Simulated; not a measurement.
**TiH (Fm-3m): phonon inputs changed**

Aim: a phonon run on TiH (Fm-3m) at the usual settings, then tests of other inputs against it.

Program: an electronic-structure code. Level of theory: DFT LDA, scalar-relativistic, plane waves, PAW. Results are calculated unless marked as measured.

Most raw output is cut from this account.

### Step 1. The structure

The structure is cubic, space group Fm-3m (No. 225). Conventional cell: a = 4.103 Å, b = 4.103 Å, c = 4.103 Å, α = 90.00°, β = 90.00°, γ = 90.00°. Nearest to Ti lie 6 H at 2.05 Å. Nearest to H lie 6 Ti at 2.05 Å. Farther neighbours are not listed.

Coordinates:

```cif
data_structure
_symmetry_space_group_name_H-M 'P 1'
_symmetry_Int_Tables_number 1
_cell_length_a 2.9014
_cell_length_b 2.9014
_cell_length_c 2.9014
_cell_angle_alpha 60.000
_cell_angle_beta 60.000
_cell_angle_gamma 60.000
_cell_volume 17.27
loop_
_atom_site_label
_atom_site_type_symbol
_atom_site_fract_x
_atom_site_fract_y
_atom_site_fract_z
_atom_site_occupancy
Ti1 Ti 0.00000 0.00000 0.00000 1
H2 H 0.50000 0.50000 0.50000 1
```

### Step 2. Modes at Γ

The cell comes from relaxations at this level that are not shown. The zone centre comes first: it holds the modes that light can see, as far as symmetry allows. No field response is asked, since the mesh shows no gap.

File input.yaml:

```yaml
crystal:
  lattice:
    - [0.0, 2.051566442, 2.051566442]
    - [2.051566442, 0.0, 2.051566442]
    - [2.051566442, 2.051566442, 0.0]
  atoms:
    - { symbol: Ti, position: [0.0, 0.0, 0.0] }
    - { symbol: H, position: [0.5, 0.5, 0.5] }
kpoints:
  mp_grid: { grid: [16, 16, 16] }
hamiltonian:
  xc: lda
scf:
  occupations: { method: methfessel_paxton, width: 0.15 }
output:
  eigenvalues: true
phonons:
  method: dfpt
```

Run with:

```sh
> dft run input.yaml --threads 4 --pin off --max-ram 7168MiB --backend cpu --events-out ev --progress --plain --runs-dir out
```

Elapsed: 4.1 s, on 4 threads of Arm Neoverse V2, shared host; peak memory 0.48 GiB; 13 s of CPU time.

This step gave:

```yaml
volume_per_atom: 8.635 Å³
gap_on_the_k_mesh: 0 eV
sum_rule_residual_before_enforcement: 5.47e-5 eV/Å²
point_group: m-3m
highest_optical_mode_at_the_zone_centre_no_lo_to_term: 956.1 cm⁻¹
lowest_optical_zone_centre_mode: 956.1 cm⁻¹
```

Patterns of degenerate modes are one choice out of their space. The modes at Γ (shares of kinetic energy by element, %):

```
mode  frequency (cm⁻¹)  symmetry  Ti %  H %
   1               0.0  acoustic    98    2
   2               0.0  acoustic    98    2
   3               0.0  acoustic    98    2
   4             956.1       T1u     2   98
   5             956.1       T1u     2   98
   6             956.1       T1u     2   98
```

Displacements in mode 4 (956.1 cm⁻¹), the largest set to 1:
```
Ti1  0.00  0.00 -0.02
H2   0.00  0.00  1.00
```

Before it was imposed, the acoustic sum rule was missed by 5.5e-5 eV/Å². Small misses are needed for a sound result but don't prove that mesh and cutoff are converged. The lowest optical mode is real, 956 cm⁻¹.

### Step 3. The dispersion

Stability and thermal properties need the whole zone. Linear response on a 4×4×4 q mesh gives force constants as far as a supercell of that size would.

Edit input.yaml of step 2 so:

```diff
@@ -18 +18,8 @@
   method: dfpt
+  qmesh: [4, 4, 4]
+  temperatures: { t_max: 1000, t_step: 50 }
+  qpath:
+    path:
+      - [[0.0, 0.0, 0.0], [0.5, 0.0, 0.5], [0.625, 0.25, 0.625]]
+      - [[0.375, 0.375, 0.75], [0.0, 0.0, 0.0], [0.5, 0.5, 0.5], [0.5, 0.25, 0.75], [0.5, 0.0, 0.5]]
+    npoints: 10
```

It took 1.9 min on 4 threads; peak memory 2.2 GiB.

This step gave:

| Item | Value |
| --- | --- |
| sum-rule residual before enforcement | 2.70e-6 eV/Å² |
| lowest frequency on the path | -76.65 cm⁻¹ |
| highest frequency on the path or at a solved wavevector | 989.5 cm⁻¹ |
| lowest mode on the q mesh (acoustic modes at Γ apart) | 56.44 cm⁻¹ |

Frequencies (cm⁻¹) solved at each irreducible wavevector; negative means imaginary. Frequencies by wavevector, by row:

```csv
q in reciprocal lattice units,star,mode 1,mode 2,mode 3,mode 4,mode 5,mode 6
0 0 0,1,0,0,0,956.1,956.1,956.1
0 0 0.25,8,56.4,56.4,206.7,941.4,960.8,960.8
0 0 -0.5,4,159,159,321.7,899.5,970.5,970.5
0 0.25 0.25,6,128.1,128.1,145.2,940.4,940.4,988.8
0 0.25 -0.5,24,157,176.2,268.9,943.5,956.7,971
0 0.25 -0.25,12,71.5,173.9,264.6,925.8,967.3,975.7
0 -0.5 -0.5,3,216.1,216.1,230.3,951.7,951.7,966.2
0.25 -0.5 -0.25,6,197.3,212.7,212.7,941,941,989.5
```

Symmetry leaves 8 wavevectors to solve. The lowest mode among them, the acoustic zeros apart, lies at q = (0, 0, 0.25) and is real, 56.4 cm⁻¹. Between them the interpolated path dips to 77i cm⁻¹.

### Step 4. Test: SCF threshold 1e-05 eV

The change under test: SCF threshold 1e-05 eV. Left out, the threshold of a response run is 1e-10 eV or tighter, since second derivatives need a tighter ground state than energies do; the typed value is looser. Against the base run the input also has a 2×2×2 q mesh and a cap on SCF iterations.

Edit input.yaml of step 3 so:

```diff
@@ -14,2 +14,4 @@
   occupations: { method: methfessel_paxton, width: 0.15 }
+  max_iter: 80
+  convergence: { dr2_threshold: 1.0e-05 }
 output:
@@ -18,3 +20,3 @@
   method: dfpt
-  qmesh: [4, 4, 4]
+  qmesh: [2, 2, 2]
   temperatures: { t_max: 1000, t_step: 50 }
```

The job ended after 17 s (4 threads; peak memory 0.81 GiB; 61 s of CPU time).

Numbers from this step:

- sum-rule residual before enforcement: 0.01160 eV/Å²
- lowest frequency on the path: 0 cm⁻¹
- highest frequency on the path or at a solved wavevector: 972.4 cm⁻¹
- mean frequency: 577.7 cm⁻¹
- lowest mode on the q mesh (acoustic modes at Γ apart): 159.0 cm⁻¹
- edges of the widest gap between branches, on path and mesh: 321.7, 899.6 cm⁻¹

Frequencies (cm⁻¹) solved at each irreducible wavevector; negative means imaginary. Frequencies by wavevector, by row:

```csv
q in reciprocal lattice units,star,mode 1,mode 2,mode 3,mode 4,mode 5,mode 6
0 0 0,1,0,0,0,956.1,956.1,956.1
0 0 -0.5,4,159,159,321.7,899.6,970.6,970.6
0 -0.5 -0.5,3,216.1,216.1,230.2,951.8,951.8,966.2
```

Patterns of degenerate modes are one choice out of their space. Modes at Γ, with each element's share of the kinetic energy:

```csv
mode,frequency (cm⁻¹),symmetry,Ti %,H %
1,0.0,acoustic,98,2
2,0.0,acoustic,98,2
3,0.0,acoustic,98,2
4,956.1,T1u,2,98
5,956.1,T1u,2,98
6,956.1,T1u,2,98
```

With SCF threshold 1e-05 eV the modes at Γ move by less than 0.1 cm⁻¹.

### Step 5. Test: cold smearing 0.2 eV

The change under test: cold smearing 0.2 eV. Smearing changes how the states near the Fermi level or the gap screen a displacement. Against the base run the input also has a 2×2×2 q mesh.

Edit input.yaml of step 4 so:

```diff
@@ -13,5 +13,3 @@
 scf:
-  occupations: { method: methfessel_paxton, width: 0.15 }
-  max_iter: 80
-  convergence: { dr2_threshold: 1.0e-05 }
+  occupations: { method: cold, width: 0.2 }
 output:
```

It took 16 s on 4 threads; peak memory 0.82 GiB; 60 s of CPU time.

Numbers from this step:

| Item | Value |
| --- | --- |
| sum-rule residual before enforcement | 5.47e-6 eV/Å² |
| highest frequency on the path or at a solved wavevector | 971.1 cm⁻¹ |
| mean frequency | 575.4 cm⁻¹ |
| highest optical mode at the zone centre (no LO-TO term) | 956.8 cm⁻¹ |
| lowest optical zone-centre mode | 956.8 cm⁻¹ |
| lowest mode on the q mesh (acoustic modes at Γ apart) | 152.8 cm⁻¹ |
| edges of the widest gap between branches, on path and mesh | 317.8, 895.8 cm⁻¹ |

Frequencies (cm⁻¹) solved at each irreducible wavevector; negative means imaginary. Frequencies by wavevector, by row:

```csv
q in reciprocal lattice units,star,mode 1,mode 2,mode 3,mode 4,mode 5,mode 6
0 0 0,1,0,0,0,956.8,956.8,956.8
0 0 -0.5,4,152.8,152.8,317.8,895.8,968.9,968.9
0 -0.5 -0.5,3,214.3,214.3,231.6,951,951,963.5
```

Patterns of degenerate modes are one choice out of their space. The modes at Γ (shares of kinetic energy by element, %):

```csv
mode,frequency (cm⁻¹),symmetry,Ti %,H %
1,0.0,acoustic,98,2
2,0.0,acoustic,98,2
3,0.0,acoustic,98,2
4,956.8,T1u,2,98
5,956.8,T1u,2,98
6,956.8,T1u,2,98
```

With cold smearing 0.2 eV the modes at Γ move by up to 0.7 cm⁻¹.

### Step 6. Test: symmetry off

The change under test: symmetry off. The result should not change, only the cost. Against the base run the input also has no q mesh.

input.yaml, the sections that differ from step 5:

```yaml
crystal:
  lattice:
    - [0.0, 2.051566442, 2.051566442]
    - [2.051566442, 0.0, 2.051566442]
    - [2.051566442, 2.051566442, 0.0]
  atoms:
    - { symbol: Ti, position: [0.0, 0.0, 0.0] }
    - { symbol: H, position: [0.5, 0.5, 0.5] }
  symmetry: { detect: false }
scf:
  occupations: { method: methfessel_paxton, width: 0.15 }
phonons:
  method: dfpt
# kpoints, hamiltonian, output: as in step 5
```

It took 45 s on 4 threads; peak memory 1.4 GiB; 2.6 min of CPU time.

This step gave:

```yaml
sum_rule_residual_before_enforcement: 4.25e-6 eV/Å²
highest_optical_mode_at_the_zone_centre_no_lo_to_term: 956.1 cm⁻¹
lowest_optical_zone_centre_mode: 956.1 cm⁻¹
```

Patterns of degenerate modes are one choice out of their space. Modes at Γ, with each element's share of the kinetic energy:

```csv
mode,frequency (cm⁻¹),symmetry,Ti %,H %
1,0.0,acoustic,98,2
2,0.0,acoustic,98,2
3,0.0,acoustic,98,2
4,956.1,T1u,2,98
5,956.1,T1u,2,98
6,956.1,T1u,2,98
```

With symmetry off the modes at Γ move by less than 0.1 cm⁻¹.

### Step 7. Test: response accuracy low

The change under test: response accuracy low. The key sets when the response loops end. Against the base run the input also has a 2×2×2 q mesh.

input.yaml, the sections that differ from step 6:

```yaml
crystal:
  lattice:
    - [0.0, 2.051566442, 2.051566442]
    - [2.051566442, 0.0, 2.051566442]
    - [2.051566442, 2.051566442, 0.0]
  atoms:
    - { symbol: Ti, position: [0.0, 0.0, 0.0] }
    - { symbol: H, position: [0.5, 0.5, 0.5] }
phonons:
  method: dfpt
  qmesh: [2, 2, 2]
  temperatures: { t_max: 1000, t_step: 50 }
  qpath:
    path:
      - [[0.0, 0.0, 0.0], [0.5, 0.0, 0.5], [0.625, 0.25, 0.625]]
      - [[0.375, 0.375, 0.75], [0.0, 0.0, 0.0], [0.5, 0.5, 0.5], [0.5, 0.25, 0.75], [0.5, 0.0, 0.5]]
    npoints: 10
  response_accuracy: low
# kpoints, hamiltonian, scf, output: as in step 6
```

Run time: 16 s. Hardware: 4 threads; peak memory 0.82 GiB.

Numbers from this step:

| Property | Result |
| --- | --- |
| sum-rule residual before enforcement | 8.43e-6 eV/Å² |
| highest frequency on the path or at a solved wavevector | 972.3 cm⁻¹ |
| mean frequency | 577.7 cm⁻¹ |
| lowest mode on the q mesh (acoustic modes at Γ apart) | 159.0 cm⁻¹ |
| edges of the widest gap between branches, on path and mesh | 321.7, 899.5 cm⁻¹ |

Frequencies (cm⁻¹) solved at each irreducible wavevector; negative means imaginary. Frequencies by wavevector, by row:

```csv
q in reciprocal lattice units,star,mode 1,mode 2,mode 3,mode 4,mode 5,mode 6
0 0 0,1,0,0,0,956.1,956.1,956.1
0 0 -0.5,4,159,159,321.7,899.5,970.5,970.5
0 -0.5 -0.5,3,216.1,216.1,230.3,951.7,951.7,966.2
```

Patterns of degenerate modes are one choice out of their space. Modes at Γ, with each element's share of the kinetic energy:

(Unchanged from step 2.)

With response accuracy low the modes at Γ move by less than 0.1 cm⁻¹.

### Step 8. Summary of results

| Property | Result |
| --- | --- |
| highest optical mode at the zone centre (no LO-TO term), base | 956 cm⁻¹ |
| lowest optical zone-centre mode, base | 956 cm⁻¹ |
| highest optical mode at the zone centre (no LO-TO term), SCF threshold 1e-05 eV | 956 cm⁻¹ |
| lowest optical zone-centre mode, SCF threshold 1e-05 eV | 956 cm⁻¹ |
| highest optical mode at the zone centre (no LO-TO term), cold smearing 0.2 eV | 957 cm⁻¹ |
| lowest optical zone-centre mode, cold smearing 0.2 eV | 957 cm⁻¹ |
| highest optical mode at the zone centre (no LO-TO term), symmetry off | 956 cm⁻¹ |
| lowest optical zone-centre mode, symmetry off | 956 cm⁻¹ |
| highest optical mode at the zone centre (no LO-TO term), response accuracy low | 956 cm⁻¹ |
| lowest optical zone-centre mode, response accuracy low | 956 cm⁻¹ |

What this shows: With SCF threshold 1e-05 eV the modes at Γ move by less than 0.1 cm⁻¹. With cold smearing 0.2 eV the modes at Γ move by up to 0.7 cm⁻¹. With symmetry off the modes at Γ move by less than 0.1 cm⁻¹. With response accuracy low the modes at Γ move by less than 0.1 cm⁻¹. With no gap, or one that is small against the smearing, the frequencies hang on the k mesh and the smearing, most of all near Kohn anomalies. The phonon runs are without spin polarisation, although the cell has an odd electron count. These are harmonic frequencies at zero temperature: anharmonic shifts, linewidths and thermal expansion are left out.

[Logs are printed without paths, hosts, clocks, repeated set-up lines and the standing remarks that a program may print on its own settings, such as how far it seeks lower states.]

[Hosts, paths, dates, database ids (printed as entryN), source tags and the programs' standing remarks are cut or masked in the printed files.]
